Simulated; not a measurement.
## Cu3Sn: unfolded bands

Wanted: the spectral function A(k,E) of Cu3Sn along the parent's path. Spin–orbit coupling is left out of the bands unless a step names it.

Calculated with an electronic-structure code; DFT, LDA, plane-wave PAW, default files, scalar-relativistic, in the first sound run; inputs show where later runs differ.

## 1. The starting structure

The structure is cubic, space group Fm-3m (No. 225). The conventional cell has a = 6.166 Å, b = 6.166 Å, c = 6.166 Å, α = 90.00°, β = 90.00°, γ = 90.00°. Nearest to Sn lie 8 Cu at 2.67 Å. Nearest to Cu lie 4 Sn at 2.67 Å and 4 Cu at 2.67 Å. Nearest to Cu lie 8 Cu at 2.67 Å. Farther neighbours are not listed.

## 2. Effective bands

The supercell folds the bands of 4 small cells together. Projecting each state on the small cell's wave vectors undoes that and gives the initial-state part of what angle-resolved photoemission maps, without matrix elements.

input.yaml reads:

```yaml
crystal:
  lattice:
    - [0.0, 3.083025, 3.083025]
    - [3.083025, 0.0, 3.083025]
    - [3.083025, 3.083025, 0.0]
  atoms:
    - { symbol: Sn, position: [0.0, 0.0, 0.0] }
    - { symbol: Cu, position: [0.25, 0.25, 0.25] }
    - { symbol: Cu, position: [0.75, 0.75, 0.75] }
    - { symbol: Cu, position: [0.5, 0.5, 0.5] }
kpoints:
  mp_grid: { grid: [10, 10, 10] }
  band_path:
    path:
      - [[0.0, 0.0, 0.0], [0.5, 0.0, 0.5], [0.625, 0.25, 0.625]]
      - [[0.375, 0.375, 0.75], [0.0, 0.0, 0.0], [0.5, 0.5, 0.5], [0.5, 0.25, 0.75], [0.5, 0.0, 0.5]]
    npoints: 8
scf:
  occupations: { method: fermi_dirac, width: 0.05 }
  n_extra_bands: 10
hamiltonian:
  xc: lda
  pseudopotentials: { kind: paw }
output:
  forces: true
  stress: true
  dos:
    projected: true
    de: 0.05
    e_range: [-30, 12]
    nscf_kmesh: { grid: [14, 14, 14] }
  fatbands: true
  eigenstates:
    kpoints:
      - [0.0, 0.0, 0.0]
      - [0.08333333, 0.0, 0.08333333]
      - [0.16666667, 0.0, 0.16666667]
      - [0.25, 0.0, 0.25]
      - [0.33333333, 0.0, 0.33333333]
      - [0.41666667, 0.0, 0.41666667]
      # [... 42 more points ...]
      - [-0.33333333, -0.33333333, 0.0]
      - [-0.41666667, -0.41666667, 0.0]
    e_range: [-9.0, 4.0]
    unfold: { supercell_matrix: [[2, 1, 1], [1, 2, 1], [1, 1, 2]] }
  write_density: true
  write_potential: true
  elf: true
  volumetric_format: npy
```

Launch:

```sh
> dft run input.yaml --threads 4 --pin off --max-ram 8192MiB --backend cpu --events-out ev --progress --plain --runs-dir out
```

Numbers of over 12 decimals in the logs are rounded to 6 here.

Output:

```text
scf.n_extra_bands = 10 over 36 filled bands (N_el = 71.0): the run solves 46 bands
Engine: dft, x86_64-unknown-linux-gnu
Pseudopotentials: kind: paw
Pseudopotential: Sn, paw, valence charge 14, recommended cutoff 420 eV (normal), Sn.paw
Pseudopotential: Cu, paw, valence charge 19, recommended cutoff 420 eV (normal), Cu.paw
Functional definition: SPW92
  exchange = slater_x
  correlation = pw_c
Crystal: 4 atoms, lattice volume = 58.609 Å³
Basis set: ecut = 420 eV, 1139 PW (Γ)
Bands: 46, of which v1, the nominal top of the filled ones, is band 36 counted from 1 (35 counted from 0)
Symmetry: 48 space group operations
Space group: Fm-3m (ITA 225), of the structure as read, at distance tolerance 3.9e-5 Å
k-points: 47 of 1000
Non-local potential: Sn, projectors of the file, l = 0: 2, l = 1: 2, l = 2: 2, l = 3: 2
Non-local potential: Cu, projectors of the file, l = 0: 3, l = 1: 2, l = 2: 3, l = 3: 1
PAW form: soft (Blöchl's): semilocal exchange-correlation on the pseudo side does not see the compensation charge
PAW frozen core: Sn, regenerated for the run's functional, and the local potential with it (the file was generated under x = pbe(κ = 0.804, μ = 0.219515), c = pbe(β = 0.066725))
PAW frozen core: Cu, regenerated for the run's functional, and the local potential with it (the file was generated under x = pbe(κ = 0.804, μ = 0.219515), c = pbe(β = 0.066725))
PAW one-centre angular grid: Sn, 590 points (default); XC on 64 Gauss nodes
PAW one-centre angular grid: Cu, 590 points (default); XC on 64 Gauss nodes
Initial density: superposition of atomic densities (neutral atoms: chi_scale 0, normalization atom), corrected by the library's trained network
Initial wavefunctions: pseudopotential atomic-orbital guess
Functional: x = slater, c = lda
SCF iter   1: F=—  HF=-25546.272719 eV  |F-HF|=—  |Δ(HF+E_count)|=         —  Δρ=1.74e-2  dr2=7.74e-2  ethr=1.77e-3  ⟨swp⟩=6.1  Hψ=8063  notcnv=0  defer=13
preconditioner: auto → Kerker (q_TF=auto, 2.817 Å⁻¹)  [metal: Δε(μ)=0.099 eV  Ē_g=14.551 eV  σ=0.050 eV  W_gap=0.41  n_scr=14 (ndim 8)  ℏωp=33.3 eV  f_vac=0.000  D(μ)=0.92/eV (n_scr^D=0)]
SCF iter   2: F=—  HF=-25546.253520 eV  |F-HF|=—  |Δ(HF+E_count)|=   1.92e-2  Δρ=3.51e-3  dr2=2.98e-3  ethr=1.09e-4  ⟨swp⟩=2.0  Hψ=3629  notcnv=0  defer=174
SCF iter   3: F=—  HF=-25546.252450 eV  |F-HF|=—  |Δ(HF+E_count)|=   1.07e-3  Δρ=2.56e-3  dr2=1.56e-3  ethr=4.20e-6  ⟨swp⟩=2.1  Hψ=2805  notcnv=0  defer=174
SCF iter   4: F=—  HF=-25546.252013 eV  |F-HF|=—  |Δ(HF+E_count)|=   4.37e-4  Δρ=3.08e-4  dr2=4.19e-5  ethr=2.20e-6  ⟨swp⟩=1.9  Hψ=2103  notcnv=0  defer=174
SCF iter   5: F=—  HF=-25546.252018 eV  |F-HF|=—  |Δ(HF+E_count)|=   5.10e-6  Δρ=1.57e-4  dr2=1.39e-5  ethr=5.90e-8  ⟨swp⟩=2.0  Hψ=2784  notcnv=0  defer=174
SCF iter   6: F=—  HF=-25546.252016 eV  |F-HF|=—  |Δ(HF+E_count)|=   2.24e-6  Δρ=1.38e-4  dr2=6.83e-6  ethr=1.95e-8  ⟨swp⟩=2.0  Hψ=2854  notcnv=0  defer=174
SCF iter   7: F=—  HF=-25546.252014 eV  |F-HF|=—  |Δ(HF+E_count)|=   1.57e-6  Δρ=1.73e-5  dr2=1.12e-7  ethr=9.62e-9  ⟨swp⟩=2.0  Hψ=2719  notcnv=0  defer=174
SCF iter   8: F=-25546.252014 eV  HF=-25546.252014 eV  |F-HF|=4.04e-8  |Δ(HF+E_count)|=   2.62e-7  Δρ=7.56e-6  dr2=4.27e-8  ethr=1.41e-10  ⟨swp⟩=12.0  Hψ=15028  notcnv=0
SCF 1 converged in 8 iterations: F = -25546.252014 eV  dr2 = 4.27e-8
  greatest PAW one-centre occupation: 1.000 electrons in one spin orbital (limit 2), on the Cu atom at site 3 (counted from 0), in its partial waves of l = 0
NSCF: frozen V_eff on 50 k-points
NSCF: frozen V_eff on 104 k-points
[...]
SCF converged after 8 iterations
Free energy (F): -25546.252014 eV
Harris-Foulkes:  -25546.252014 eV  (|F-HF|=4.04e-8)
Internal energy: -25546.245060 eV  (E = F + TS)
E sigma→0 (E₀):  -25546.248537 eV
Entropy (-TS):   -0.006954 eV (-1.739 meV/atom)
Fermi energy:    15.337829 eV
--- Per-component energies (eV) ---
  E_band       = -1194.931954
  E_kinetic    = 1090.733405
  E_local      = -13889.886519  (includes V_loc(G=0)·N_el)
  E_nonlocal   = 1166.869935
  E_hartree    = 6308.278257
  E_xc         = -644.259764
  E_vxc        = -442.886599  (∫ρ·V_xc dr)
  E_paw        = -8788.493174  (= ΣΔE_a)
  E_vpaw       = -1736.330472  (= ΣTr[D̂ρ^β])
  E_aug_tail   = 0.000571  (compensation charges beyond the density's cutoff)
  E_ewald      = -10791.261650
  E_core_change = 1.773878  (= ΣΔE_core)
  E_smearing   = -0.006954  (= −TS)
  E_closure    = -0.000000  (closes the sum)
  Σ components = -25546.252014   (vs F -25546.252014, Δ=0.00e0)
--- Forces (eV/Å), atoms counted from 1 ---
  atom   1  Sn    -0.00000000     0.00000000     0.00000000
  atom   2  Cu     0.00000000     0.00000000     0.00000000
  atom   3  Cu     0.00000000    -0.00000000    -0.00000000
  atom   4  Cu     0.00000000     0.00000000     0.00000000
  max |Σ_I F_I| component: 9.25e-18 eV/Å
--- Stress (GPa, compression-positive) ---
      -10.316880      -0.000000       0.000000
       -0.000000     -10.316880       0.000000
        0.000000       0.000000     -10.316880
  P = ⅓ Tr σ = -10.3169 GPa (-103.169 kbar)
--- Band table (eV; the first three rows and the last of 47) ---
  k-point 0: bands = [... 32 lower, 12.8058, 16.5589, 17.5747, 17.5747, 17.5747, 18.7734, 18.7734, 18.7734, ... 6 higher]
  k-point 1: bands = [... 32 lower, 12.7971, 15.8079, 17.2579, 17.2997, 17.2997, 18.8083, 19.0384, 19.0384, ... 6 higher]
  k-point 2: bands = [... 32 lower, 12.7846, 14.5981, 16.9167, 16.9201, 16.9201, 18.9027, 18.9027, 19.2830, ... 6 higher]
  k-point 46: bands = [... 32 lower, 12.8235, 12.9413, 12.9505, 12.9526, 18.0917, 18.7722, 20.3034, 20.9189, ... 6 higher]
```

Elapsed: 7 s, on 4 threads of Intel Xeon Platinum 8488C (Sapphire Rapids), shared host; peak memory 0.53 GiB; 23 s of CPU time.

This step gave:

* free energy: -25546.2520 eV
* energy at zero smearing: -25546.2485 eV
* smearing term TS: 0.006954 eV
* Fermi energy: 15.34 eV
* symmetry operations: 48
* pressure: -10.32 GPa
* zero of energy: Fermi level
* share of occupied states in no projected shell: 0.0092 of the occupied states in the window
* DOS at the Fermi level: 0.9164 states/eV/cell

A(k,E), total over k along the path and E. Zero: Fermi level.

Values in eV⁻¹, 12 rows by 16 columns, each cell a mean:
```
0.04 0.04 0.15 0.13 0.67 0.45 0.07 0.02 0.05 0.08 0.20 1.33 1.35 0.25 0.56 0.54
0.03 0.04 0.13 0.13 0.33 0.51 0.06 0.03 0.02 0.01 0.22 0.11 0.07 0.05 0.50 0.43
0.03 0.03 0.24 0.03 0.21 0.17 0.02 0.03 0.02 0.02 0.26 0.04 0.03 0.05 0.21 0.20
0.04 0.06 0.30 0.04 0.14 0.33 0.07 0.07 0.05 0.06 0.28 0.05 0.06 0.06 0.05 0.35
1.04 0.87 0.63 0.41 0.69 1.33 0.99 0.94 1.05 1.05 0.73 0.77 0.84 0.51 0.66 1.00
1.41 1.91 1.73 2.03 1.48 1.41 1.78 1.48 1.26 1.49 1.23 1.18 1.15 1.88 1.36 1.78
1.56 1.21 1.47 1.37 1.38 1.32 1.28 1.58 1.72 1.40 0.95 1.08 1.39 1.31 0.97 1.34
0.09 0.18 0.23 0.30 0.47 0.66 0.34 0.09 0.10 0.17 1.09 1.13 0.78 0.41 1.12 0.48
0.03 0.06 0.21 0.03 0.11 0.07 0.28 0.06 0.03 0.04 0.29 0.08 0.04 0.03 0.10 0.16
0.01 0.22 0.17 0.01 0.02 0.03 0.07 0.01 0.01 0.30 0.03 0.02 0.03 0.01 0.02 0.06
0.01 0.02 0.01 0.01 0.01 0.01 0.02 0.01 0.01 0.16 0.01 0.01 0.01 0.01 0.01 0.01
0.00 0.13 0.01 0.00 0.01 0.12 0.20 0.00 0.00 0.01 0.01 0.01 0.01 0.00 0.01 0.05
```
Columns: k along the path (Å⁻¹) from 0 to 9.47 (not evenly spaced); rows upwards: E (eV) from -8.71 to 1.64.

Electronic bands along the path, in eV, zero at the Fermi level; # counts the bands kept:

```
    point    #16    #17    #18    #19   #20   #21   #22   #23
        Γ  -2.54   1.21   2.22   2.22  2.22  3.42  3.42  3.42
  halfway  -2.55  -0.77  -0.47  -0.47  1.08  1.57  5.73  5.73
        X  -2.52  -2.49  -2.44  -2.44  0.36  1.16  9.31  9.31
  halfway  -2.51  -2.44  -2.42  -2.26  0.65  1.85  8.38  8.46
        U  -2.48  -2.45  -2.32  -1.53  0.83  3.79  6.92  7.12
jump to K  -2.48  -2.45  -2.32  -1.53  0.83  3.79  6.92  7.12
  halfway  -2.52  -1.23  -1.00   1.29  1.91  3.63  4.09  4.23
        Γ  -2.54   1.21   2.22   2.22  2.22  3.42  3.42  3.42
  halfway  -2.56  -1.25   1.43   1.43  1.45  3.29  3.29  3.83
        L  -2.55  -2.39   1.20   1.28  1.28  2.32  2.32  3.42
  halfway  -2.55  -2.42  -1.30  -1.06  2.37  2.74  5.72  6.45
        W  -2.54  -2.40  -2.40  -2.39  3.73  3.87  4.45  4.45
  halfway  -2.51  -2.44  -2.43  -2.42  1.41  2.14  6.81  7.39
        X  -2.52  -2.49  -2.44  -2.44  0.36  1.16  9.31  9.31
```

Of the projections kept (Sn s, Sn p, Cu s, Cu d, not projected), the largest for each band there; the rest of the weight can lie on other orbitals:

```
point        #16        #17        #18        #19        #20                 #21                 #22                 #23
    Γ  Cu d 1.00  Sn s 0.60  Sn p 0.84  Sn p 0.84  Sn p 0.84  not projected 0.97  not projected 0.97  not projected 0.97
    X  Cu d 0.95  Cu d 0.85  Cu d 1.00  Cu d 1.00  Cu s 0.50           Cu s 0.82  not projected 0.92  not projected 0.92
    U  Cu d 0.92  Cu d 1.00  Cu d 0.87  Sn p 0.56  Cu s 0.64           Cu s 0.44  not projected 0.73  not projected 0.89
    K  Cu d 0.92  Cu d 1.00  Cu d 0.87  Sn p 0.56  Cu s 0.64           Cu s 0.44  not projected 0.73  not projected 0.89
    Γ  Cu d 1.00  Sn s 0.60  Sn p 0.84  Sn p 0.84  Sn p 0.84  not projected 0.97  not projected 0.97  not projected 0.97
    L  Cu d 0.99  Cu d 0.93  Cu s 0.56  Sn p 0.75  Sn p 0.75  not projected 0.98  not projected 0.98           Cu s 0.90
```

Peaks of A(k,E) at the labelled points: for each region the eleven nearest the zero at most, each over 6 % of that point's highest, and the highest may be left out; weight and spread sum the levels within three half widths or 0.3 eV, so near peaks share levels. Peaks of the spectral function:

```
point  weight on  E (eV)  A (1/eV)  weight near the peak  rms spread of levels (eV)
    Γ      total   -4.25     1.305                 0.298                          0
    Γ      total   -3.57     7.939                 1.982                          0
    Γ      total   -2.79      1.37                  1.42                       0.09
    Γ      total   -2.55     4.898                  1.42                       0.09
    H      total   -4.25     5.836                 1.462                          0
    H      total   -2.79      8.75                 2.227                      0.024
    N      total   -8.53     0.594                  0.15                          0
    N      total   -4.75     1.657                 0.778                      0.128
    N      total   -4.51     1.806                 0.778                      0.128
    N      total   -3.77     3.649                 0.995                      0.035
    N      total   -2.79     6.424                 2.176                      0.104
    N      total   -2.45     3.695                 1.317                      0.131
    N      total    0.37     1.852                 0.464                          0
    N      total    1.15     1.832                  0.46                          0
    P      total   -4.57     5.923                 1.487                          0
    P      total   -3.57     2.118                 0.506                          0
    P      total   -2.77     5.176                 1.676                      0.096
    P      total   -2.55     2.154                 1.676                      0.096
    P      total    1.21     1.819                 0.447                          0
```

The DOS has structure finer than the step of the table below, so its rows give means over 2 eV, whole bins alone (the curve runs from -23.0 to 9.38 eV). Peaks (eV: height): total -21.5: 100, -3.8: 18.7, -2.6: 30.1; Cu 3d -4.4: 6.69, -3.8: 18.2, -3.5: 17.1, -2.6: 29.6; Sn 5p -6.2: 1.13, -4.4: 1.55, -3.6: 0.565, -3.3: 0.598; Cu 4s -6.2: 0.780, -4.6: 0.560, 1.8: 0.860, 3.1: 0.679; Sn 5s -8.5: 1.10, -6.2: 0.199, -3.3: 0.175, 1.8: 0.174.

* holds the states left over by the projection beside any projected weight of its own. DOS against E, zero at the Fermi level; means over each step; values in states/eV/cell:

```
E (eV)   total    Cu 3d   Sn 5p    Cu 4s    Sn 5s   Cu 4p*    Sn 4d
   -22    5.00  0.00633  2.8e-4  0.00733   1.3e-5   7.6e-5     4.99
   -20       0        0       0        0        0        0        0
   -18       0        0       0        0        0        0        0
   -16       0        0       0        0        0        0        0
   -14       0        0       0        0        0        0        0
   -12  0.0196   3.1e-5  3.1e-4   0.0130  0.00620   5.9e-5        0
   -10   0.621   0.0251  0.0333    0.257    0.302  0.00389   2.7e-4
    -8   0.378   0.0453  0.0174   0.0582    0.253  0.00458   1.3e-4
    -6    1.30    0.402   0.485    0.322   0.0778   0.0136  0.00143
    -4    9.58     8.68   0.544    0.239   0.0309   0.0847  0.00762
    -2    6.02     5.35   0.382    0.153   0.0720   0.0648  0.00161
     0    1.04    0.270   0.399    0.169   0.0869    0.113   6.0e-4
     2    1.46    0.125   0.268    0.633    0.106    0.323  0.00151
     4    1.59   0.0539   0.319    0.487   0.0271    0.698   7.9e-4
     6    1.60   0.0213   0.213    0.261   0.0126     1.09   3.6e-4
     8    1.49  0.00901   0.137    0.136  0.00611     1.20   1.6e-4
```

Simulated valence spectra by photon energy, shown to 13 eV, since a deeper line would dwarf them at some energies; the 100 % can be that line's tail at the edge; this run's widths, added to any smearing of the DOS itself: Gaussian 0.45 eV, Lorentzian 0.2 eV plus 0.08 an eV of depth. Table of intensity by binding energy, zero at the Fermi level; values in % of the maximum within 13 eV:

```
binding energy (eV)  21.2 eV  40.8 eV  1486.7 eV  2150 eV  9251.7 eV
               -1.0     1.55     1.26       1.60     1.86       3.06
               -0.5     2.56     1.77       2.28     2.73       5.58
                0.0     8.51     3.69       5.46     7.40       23.9
                0.5     15.9     6.70       9.88     13.5       45.1
                1.0     20.1     10.2       13.7     17.6       51.4
                1.5     26.1     16.8       20.1     23.9       54.1
                2.0     41.6     35.2       37.5     40.2       54.3
                2.5     88.5     89.6       89.3     89.2       59.5
                3.0     87.0     88.6       88.3     87.9       55.8
                3.5     99.7     99.7       99.7     99.7       66.5
                4.0     79.7     75.7       76.8     78.1       62.1
                4.5     52.4     41.5       44.8     48.6       65.5
                5.0     30.1     19.9       23.5     27.6       56.6
                5.5     19.6     10.7       14.4     18.4       52.4
                6.0     17.1     7.52       11.7     16.4       59.3
                6.5     14.1     5.30       9.30     13.7       54.0
                7.0     7.40     3.11       5.64     8.28       32.7
                7.5     3.71     2.07       4.01     5.91       25.5
                8.0     2.51     1.83       4.37     6.95       38.9
                8.5     2.43     2.13       6.65     11.5       78.4
                9.0     2.48     2.21       7.88     14.1       99.7
                9.5     2.15     1.80       6.72     12.0       82.1
               10.0     1.69     1.40       5.23     9.16       58.7
               10.5     1.25     1.13       4.10     6.97       40.6
               11.0    0.882    0.926       3.20     5.21       26.0
               11.5        -    0.791       2.58     3.96       15.3
               12.0        -    0.728       2.33     3.41       9.80
               12.5        -    0.709       2.30     3.28       7.39
```

Maxima picked by a test of local sharpness, so broad peaks and shoulders can be missing; peaks within 0.45 eV of a curve's cut are left out. Valence peaks, by row:

```
photon energy (eV)  binding energy (eV)  height (% of the maximum within 13 eV)  main shell  its share (%)
              21.2                  3.5                                     100       Cu 3d          90.51
              21.2                 2.65                                   95.95       Cu 3d          93.17
              40.8                21.55                                   34.77       Sn 4d           99.7
              40.8                  3.5                                     100       Cu 3d          99.08
              40.8                 2.65                                   98.54       Cu 3d          99.31
              1487                21.55                                   148.6       Sn 4d          99.91
              1487                 8.95                                   7.913       Sn 5s          58.34
              1487                  3.5                                     100       Cu 3d          95.83
              1487                 2.65                                    97.8       Cu 3d          96.79
              2150                21.55                                   206.2       Sn 4d          99.91
              2150                 8.95                                   14.11       Sn 5s          66.93
              2150                  3.5                                     100       Cu 3d          92.41
              2150                 2.65                                   97.04       Cu 3d          94.05
              9252                21.55                                   197.2       Sn 4d          99.67
              9252                 8.95                                     100       Sn 5s          85.41
              9252                  6.2                                    61.3       Sn 5p          34.56
              9252                  4.5                                   65.67       Sn 5p          43.73
              9252                  3.5                                   66.61       Cu 3d          45.71
              9252                 2.55                                   59.89       Cu 3d          48.04
```

Shapes are the site's partial DOS without matrix elements, which overweights lines from ligand s bands. The intensity, Cu L-alpha by emission energy less the core level's binding energy, zero at the Fermi level; read off at these points:

emission energy less the core level's binding energy (eV), intensity, Cu L-alpha (% of the unpolarised maximum) and a bar:
```
    -23.0        0.1 
    -22.0        0.2 
    -21.0        0.2 
    -20.0        0.2 
    -19.0        0.2 
    -18.0        0.2 
    -17.0        0.2 
    -16.0        0.3 
    -15.0        0.3 
    -14.0        0.4 
    -13.0        0.5 
    -12.0        0.6 
    -11.0        0.8 
    -10.0        1.3 
     -9.0        2.0 #
     -8.0        2.6 #
     -7.0        4.6 #
     -6.0       10.3 ###
     -5.0       28.6 #########
     -4.0       79.7 ########################
     -3.2       99.9 ##############################
     -3.0       98.4 ##############################
     -2.0       49.9 ###############
     -1.0       15.1 ####
      0.0        5.9 ##
      1.0        2.6 #
```

Sums over each group's atoms; left-over states aren't shared out by site. Site centres, by row:

```
group  element  shell  occupied states  centre of occupied part (eV)  centre up to the window's top (eV)
  Sn1       Sn     5s            1.569                         -7.52                              -5.552
  Sn1       Sn     5p            3.377                        -3.821                             -0.6995
  Sn1       Sn     4d            9.993                        -21.49                              -21.47
  Cu2       Cu     4s            1.451                        -6.184                             -0.1101
  Cu2       Cu     3d            19.57                        -3.473                              -3.355
  Cu4       Cu     4s           0.7874                        -5.472                             -0.4244
  Cu4       Cu     3d            9.805                        -3.034                              -2.934
```

(Continued in part 2 of 2.)

[Logs are printed without paths, hosts, clocks, repeated set-up lines and the standing remarks that a program may print on its own settings, such as how far it seeks lower states.]

[Hosts, paths, dates, database ids (printed as entryN), source tags and the programs' standing remarks are cut or masked in the printed files.]

[Maps of the electrostatic potential energy from the program leave out the sawtooth potential of an applied field or a dipole correction, so their vacuum need not be flat; work functions include it.]
